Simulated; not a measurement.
# Second-order optical response of GaAs

Aim: the second-order susceptibility of GaAs, which has no centre of inversion.

Program: an electronic-structure code. Level of theory: DFT, PBE, plane-wave PAW, default files, scalar-relativistic, independent-particle optical response without local fields. Results are calculated unless marked as measured.

## Step 1: The starting structure

Symmetry: F-43m, No. 216, cubic system. The conventional cell has a = 5.654 Å, b = 5.654 Å, c = 5.654 Å, α = 90.00°, β = 90.00°, γ = 90.00°. As has 4 Ga at 2.45 Å nearest. Nearest to Ga lie 4 As at 2.45 Å. Farther neighbours are not listed.

Coordinates:

```cif
data_structure
_symmetry_space_group_name_H-M 'P 1'
_symmetry_Int_Tables_number 1
_cell_length_a 3.9978
_cell_length_b 3.9978
_cell_length_c 3.9978
_cell_angle_alpha 60.000
_cell_angle_beta 60.000
_cell_angle_gamma 60.000
_cell_volume 45.18
loop_
_atom_site_label
_atom_site_type_symbol
_atom_site_fract_x
_atom_site_fract_y
_atom_site_fract_z
_atom_site_occupancy
As1 As 0.75000 0.75000 0.75000 1
Ga2 Ga 0.00000 0.00000 0.00000 1
```

## Step 2: Ground state and bands

The self-consistent density comes first; it also tells whether there is a gap, which decides the occupations and the need for a Drude term.

This step: DFT, PBE, plane-wave PAW, default files, scalar-relativistic, ground state.

Contents of input.yaml:

```yaml
crystal:
  lattice:
    - [0.0, 2.82685, 2.82685]
    - [2.82685, 0.0, 2.82685]
    - [2.82685, 2.82685, 0.0]
  atoms:
    - { symbol: As, position: [0.75, 0.75, 0.75] }
    - { symbol: Ga, position: [0.0, 0.0, 0.0] }
kpoints:
  mp_grid: { grid: [7, 7, 7] }
  band_path:
    path:
      - [[0.0, 0.0, 0.0], [0.5, 0.0, 0.5], [0.5, 0.25, 0.75], [0.375, 0.375, 0.75], [0.0, 0.0, 0.0], [0.5, 0.5, 0.5], [0.625, 0.25, 0.625], [0.5, 0.25, 0.75], [0.5, 0.5, 0.5], [0.375, 0.375, 0.75]]
      - [[0.625, 0.25, 0.625], [0.5, 0.0, 0.5]]
    npoints: 6
scf:
  occupations: { method: fermi_dirac, width: 0.05 }
  n_extra_bands: 6
hamiltonian:
  xc: pbe
  pseudopotentials: { kind: paw }
output:
  forces: true
  stress: true
  populations: true
  write_bands: true
  write_density: true
  write_potential: true
  elf: true
  volumetric_format: npy
```

Started as:

```console
$ dft run input.yaml --threads 4 --pin off --max-ram 8192MiB --backend cpu --events-out ev --progress --plain --runs-dir out
```

Numbers of over 12 decimals in the logs are rounded to 6 here.

Log:

```text
[...]
Crystal: 2 atoms, lattice volume = 45.179 Å³
Basis set: ecut = 420 eV, 893 PW (Γ), exchange–correlation on 54×54×54 points (8 copies of the dense FFT grid, shifted against one another)
Bands: 20, of which v1, the nominal top of the filled ones, is band 14 counted from 1 (13 counted from 0)
[...]
Space group: F-43m (ITA 216), of the structure as read, at distance tolerance 3.6e-5 Å
k-points: 20 of 343 (time reversal used)
[...]
preconditioner: auto → none  [insulator: Δε(μ)=0.507 eV  Ē_g=17.210 eV  σ=0.050 eV  W_gap=0.99  n_scr=14 (ndim 8)  ℏωp=23.4 eV  f_vac=0.086  D(μ)=0.00/eV (n_scr^D=0)  ε∞_Penn≈2.9]
[...]
SCF 1 converged in 6 iterations: F = -8639.828247 eV  dr2 = 1.47e-8
[...]
SCF converged after 6 iterations
Free energy (F): -8639.828247 eV
[...]
Fermi energy:    8.471841 eV
[...]
```

Wall time 2.3 s (4 threads of Intel Xeon Platinum 8488C (Sapphire Rapids), shared host); peak memory 0.41 GiB.

Read-outs, printed or worked out from the files:

```
free energy                  : -8639.8282 eV
Fermi energy                 : 8.472 eV
gap by band count            : 0.5149 eV
electrons                    : 28
symmetry operations          : 24
pressure                     : 3.262 GPa
volume                       : 45.18 Å³
gap on the path              : 0.5149 eV
least direct gap on the path : 0.5149 eV
```

There is a gap, 0.51 eV on the path. The cell is left with a pressure of 3.3 GPa, as it stands unrelaxed at this level.

## Step 3: Spectrum

The spectrum is a sum over vertical transitions between filled and empty bands at the fixed density, so many empty bands are needed.

This step: DFT, PBE, plane-wave PAW, default files, scalar-relativistic, independent-particle optical response without local fields.

input.yaml, the sections that differ from step 2:

```yaml
kpoints:
  mp_grid: { grid: [7, 7, 7] }
scf:
  occupations: { method: fixed }
output:
  optics:
    e_range: [0, 20]
    de: 0.05
    sigma: 0.1
    nscf_kmesh: { grid: [8, 8, 8] }
    bands: { spectra_wanted_up_to: 20 }
# crystal, hamiltonian: as in step 2
```

Log:

```text
[...]
Crystal: 2 atoms, lattice volume = 45.179 Å³
Basis set: ecut = 420 eV, 893 PW (Γ)
Bands: 18, of which v1, the nominal top of the filled ones, is band 14 counted from 1 (13 counted from 0)
Symmetry: 24 space group operations
[...]
k-points: 20 of 343 (time reversal used)
[...]
SCF iter   1: F=—  HF=-8639.829289 eV  |F-HF|=—  |Δ(HF+E_count)|=         —  Δρ=1.65e-3  dr2=2.05e-3  ethr=1.77e-3  ⟨swp⟩=4.8  Hψ=1488  notcnv=0  defer=33
[...]
SCF iter   8: F=-8639.828238 eV  HF=-8639.828238 eV  |F-HF|=2.73e-11  |Δ(HF+E_count)|=  1.35e-10  Δρ=2.02e-7  dr2=8.40e-12  ethr=1.00e-12  ⟨swp⟩=3.0  Hψ=1533  notcnv=0
SCF 1 converged in 8 iterations: F = -8639.828238 eV  dr2 = 8.40e-12
[...]
NSCF: frozen V_eff on 29 k-points
output.optics: what the bands over the 38 summed would add to eps1, eps2 and the energy-loss function is held between a lower and an upper bound (7 Lanczos steps). eps1, eps2 and their loss function (loss_summed_bands) are given on every row as the summed bands alone make them. Along an axis, on a row where the two bounds hold the loss function to about 1 % of the greater of itself and 0.5 % of |1/eps|, its cell (loss_completed) is given, with the completed eps1 and eps2 that it is formed of (a cell that is left empty reads nan in the table and null in the record). The two bounds hold it so along every axis on all 401 rows up to 20.000 eV. [rest of the remark cut]
SCF converged after 8 iterations
Free energy (F): -8639.828238 eV
[...]
Internal energy: -8639.828238 eV  (E = F + TS)
E sigma→0 (E₀):  -8639.828238 eV
Fermi energy:    8.186365 eV
[...]
--- Band table (eV; the first three rows and the last of 20) ---
  k-point 0: bands = [... 10 lower, -4.5414, 8.1864, 8.1864, 8.1864, 8.7012, 11.9238, 11.9238, 11.9238]
  k-point 1: bands = [... 10 lower, -4.3039, 5.9024, 7.8905, 7.8905, 9.8150, 12.3563, 12.3563, 12.5737]
  k-point 2: bands = [... 10 lower, -3.6593, 3.4901, 7.3937, 7.3937, 9.5334, 12.8585, 12.8585, 14.7254]
  k-point 19: bands = [... 10 lower, -2.0632, 1.6116, 4.3822, 5.4189, 11.4985, 13.4049, 14.2025, 14.8818]
```

Run time: 5.6 s. Hardware: 4 threads; peak memory 0.7 GiB; 20 s of CPU time.

This step gave:

```
electronic dielectric constant ε∞, mean over x, y and z (by symmetry where fewer were run)                                                          : 14.19
absorption onset, first axis (α over 10⁴ cm⁻¹, or the direct gap if that lies higher)                                                               : 0.6994 eV
main peak of Im epsilon, first axis                                                                                                                 : 4.241 eV
centre of weight of the strongest loss peak in the window                                                                                           : 15.76 eV
photocurrent from vertical transitions in a film 500 nm thick on a perfect mirror (two passes), AM1.5G, no front reflection, all carriers collected : 58.74 mA/cm²
least direct gap on the mesh                                                                                                                        : 0.5148 eV
bands summed                                                                                                                                        : 38
spectra valid up to                                                                                                                                 : 31.21 eV
program's estimate of the k-sum error in Im epsilon                                                                                                 : 0.48 %
electrons in the f-sum                                                                                                                              : 10.37
```

The Im ε, any direction has structure finer than the step of the table below, so its rows give means over 0.5 eV, whole bins alone (the curve runs from 0 to 20 eV). Peaks (eV: height): 2.25: 17.1, 4.25: 38.5.

The Im ε, any direction by photon energy; means over each step:

photon energy (eV), Im ε, any direction and a bar:
```
      0.5        0.5 
      1.0        1.6 ##
      1.5        2.4 ###
      2.0        8.1 ##########
      2.5       14.8 ##################
      3.0       11.3 #############
      3.5       11.8 ##############
      4.0       25.0 ##############################
      4.5       22.1 ##########################
      5.0       11.7 ##############
      5.5       10.1 ############
      6.0        8.3 ##########
      6.5        5.4 ######
      7.0        3.9 ####
      7.5        2.9 ###
      8.0        2.4 ###
      8.5        2.3 ###
      9.0        1.9 ##
      9.5        1.5 ##
     10.0        1.2 #
     10.5        1.0 #
     11.0        0.9 #
     11.5        0.7 #
     12.0        0.6 
     12.5        0.5 
     13.0        0.4 
     13.5        0.4 
     14.0        0.4 
     14.5        0.3 
     15.0        0.3 
     15.5        0.3 
     16.0        0.2 
     16.5        0.2 
     17.0        0.3 
     17.5        0.2 
     18.0        0.2 
     18.5        0.2 
     19.0        0.3 
     19.5        0.2
```

## Step 4: Second-order susceptibility

Perturbation theory gives the static χ(2) as a third derivative of the energy, with local fields and without empty bands; it vanishes with a centre of inversion.

This step: DFT, PBE, plane-wave PAW, default files, scalar-relativistic, static second-order response by perturbation theory.

input.yaml, the sections that differ from step 3:

```yaml
dielectric:
  raman: true
# crystal, kpoints, scf, hamiltonian: as in step 3
# output: removed
```

Log:

```text
[...]
Crystal: 2 atoms, lattice volume = 45.179 Å³
Basis set: ecut = 420 eV, 893 PW (Γ), exchange–correlation on 54×54×54 points (8 copies of the dense FFT grid, shifted against one another)
Bands: 18, of which v1, the nominal top of the filled ones, is band 14 counted from 1 (13 counted from 0)
[...]
k-points: 64 of 343 (irreducible under 4 space group operations, time reversal used)
[...]
SCF 1 converged in 7 iterations: F = -8639.828241 eV  dr2 = 3.73e-11
[...]
DFPT response loops at Γ: preconditioner auto → none (the input reference at scf.mixing.eps_inf says where Resta's filter doesn't serve); β = 0.50; Broyden in place of MSR1
[...]
Bands: 15, of which v1, the nominal top of the filled ones, is band 14 counted from 1 (13 counted from 0)
k-points: 110
[...]
SCF 1 converged in 7 iterations: F = -8639.836220 eV  dr2 = 1.45e-12
[...]
SCF converged after 7 iterations
Free energy (F): -8639.828241 eV
[...]
Fermi energy:    8.186369 eV
[...]
ε∞ (high-frequency dielectric tensor):
[...]
solved inside a basis spanned on kpoints, on 10×10×10 k-points transformed towards the longest dipole: ε∞ is read to err by 3.9e-2, Z* by 1.6e-2 e (field_mesh: kpoints solves on kpoints); Z* is corrected for what the basis lacks
[...]
```

The job ended after 75 s (4 threads; peak memory 1.2 GiB; 4.7 min of CPU time).

Read-outs, printed or worked out from the files:

```
largest chi(2) component at low energy : 389.4 pm/V
```

Static second-order susceptibility; symmetry ties some of these components together. Chi2, by row:

```csv
component,χ(2) (pm/V),d (pm/V)
xyz,-389.4,-194.7
```

## Step 5: Outcome

| Item | Value |
| --- | --- |
| gap on the path | 0.515 eV |
| least direct gap on the path | 0.515 eV |
| electronic dielectric constant ε∞, mean over x, y and z (by symmetry where fewer were run) (independent particles) | 14.2 |
| absorption onset, first axis (α over 10⁴ cm⁻¹, or the direct gap if that lies higher) | 0.699 eV |
| main peak of Im epsilon, first axis | 4.24 eV |
| centre of weight of the strongest loss peak in the window, first axis | 15.8 eV |
| photocurrent from vertical transitions in a film 500 nm thick on a perfect mirror (two passes), AM1.5G, no front reflection, all carriers collected | 58.7 mA/cm² |
| largest chi(2) component at low energy (second-order susceptibility) | 389 pm/V |

In words: The largest component at low energy is 389 pm/V. In the base spectrum excitons and phonon-assisted transitions are missing, and so are local fields; PBE gaps are as a rule too small, which pulls the onset down and ε∞ up. In the base run ε includes the program's bounded estimate of what the bands above those summed add.

[Logs are printed without paths, hosts, clocks, repeated set-up lines and the standing remarks that a program may print on its own settings, such as how far it seeks lower states.]

[Hosts, paths, dates, database ids (printed as entryN), source tags and the programs' standing remarks are cut or masked in the printed files.]
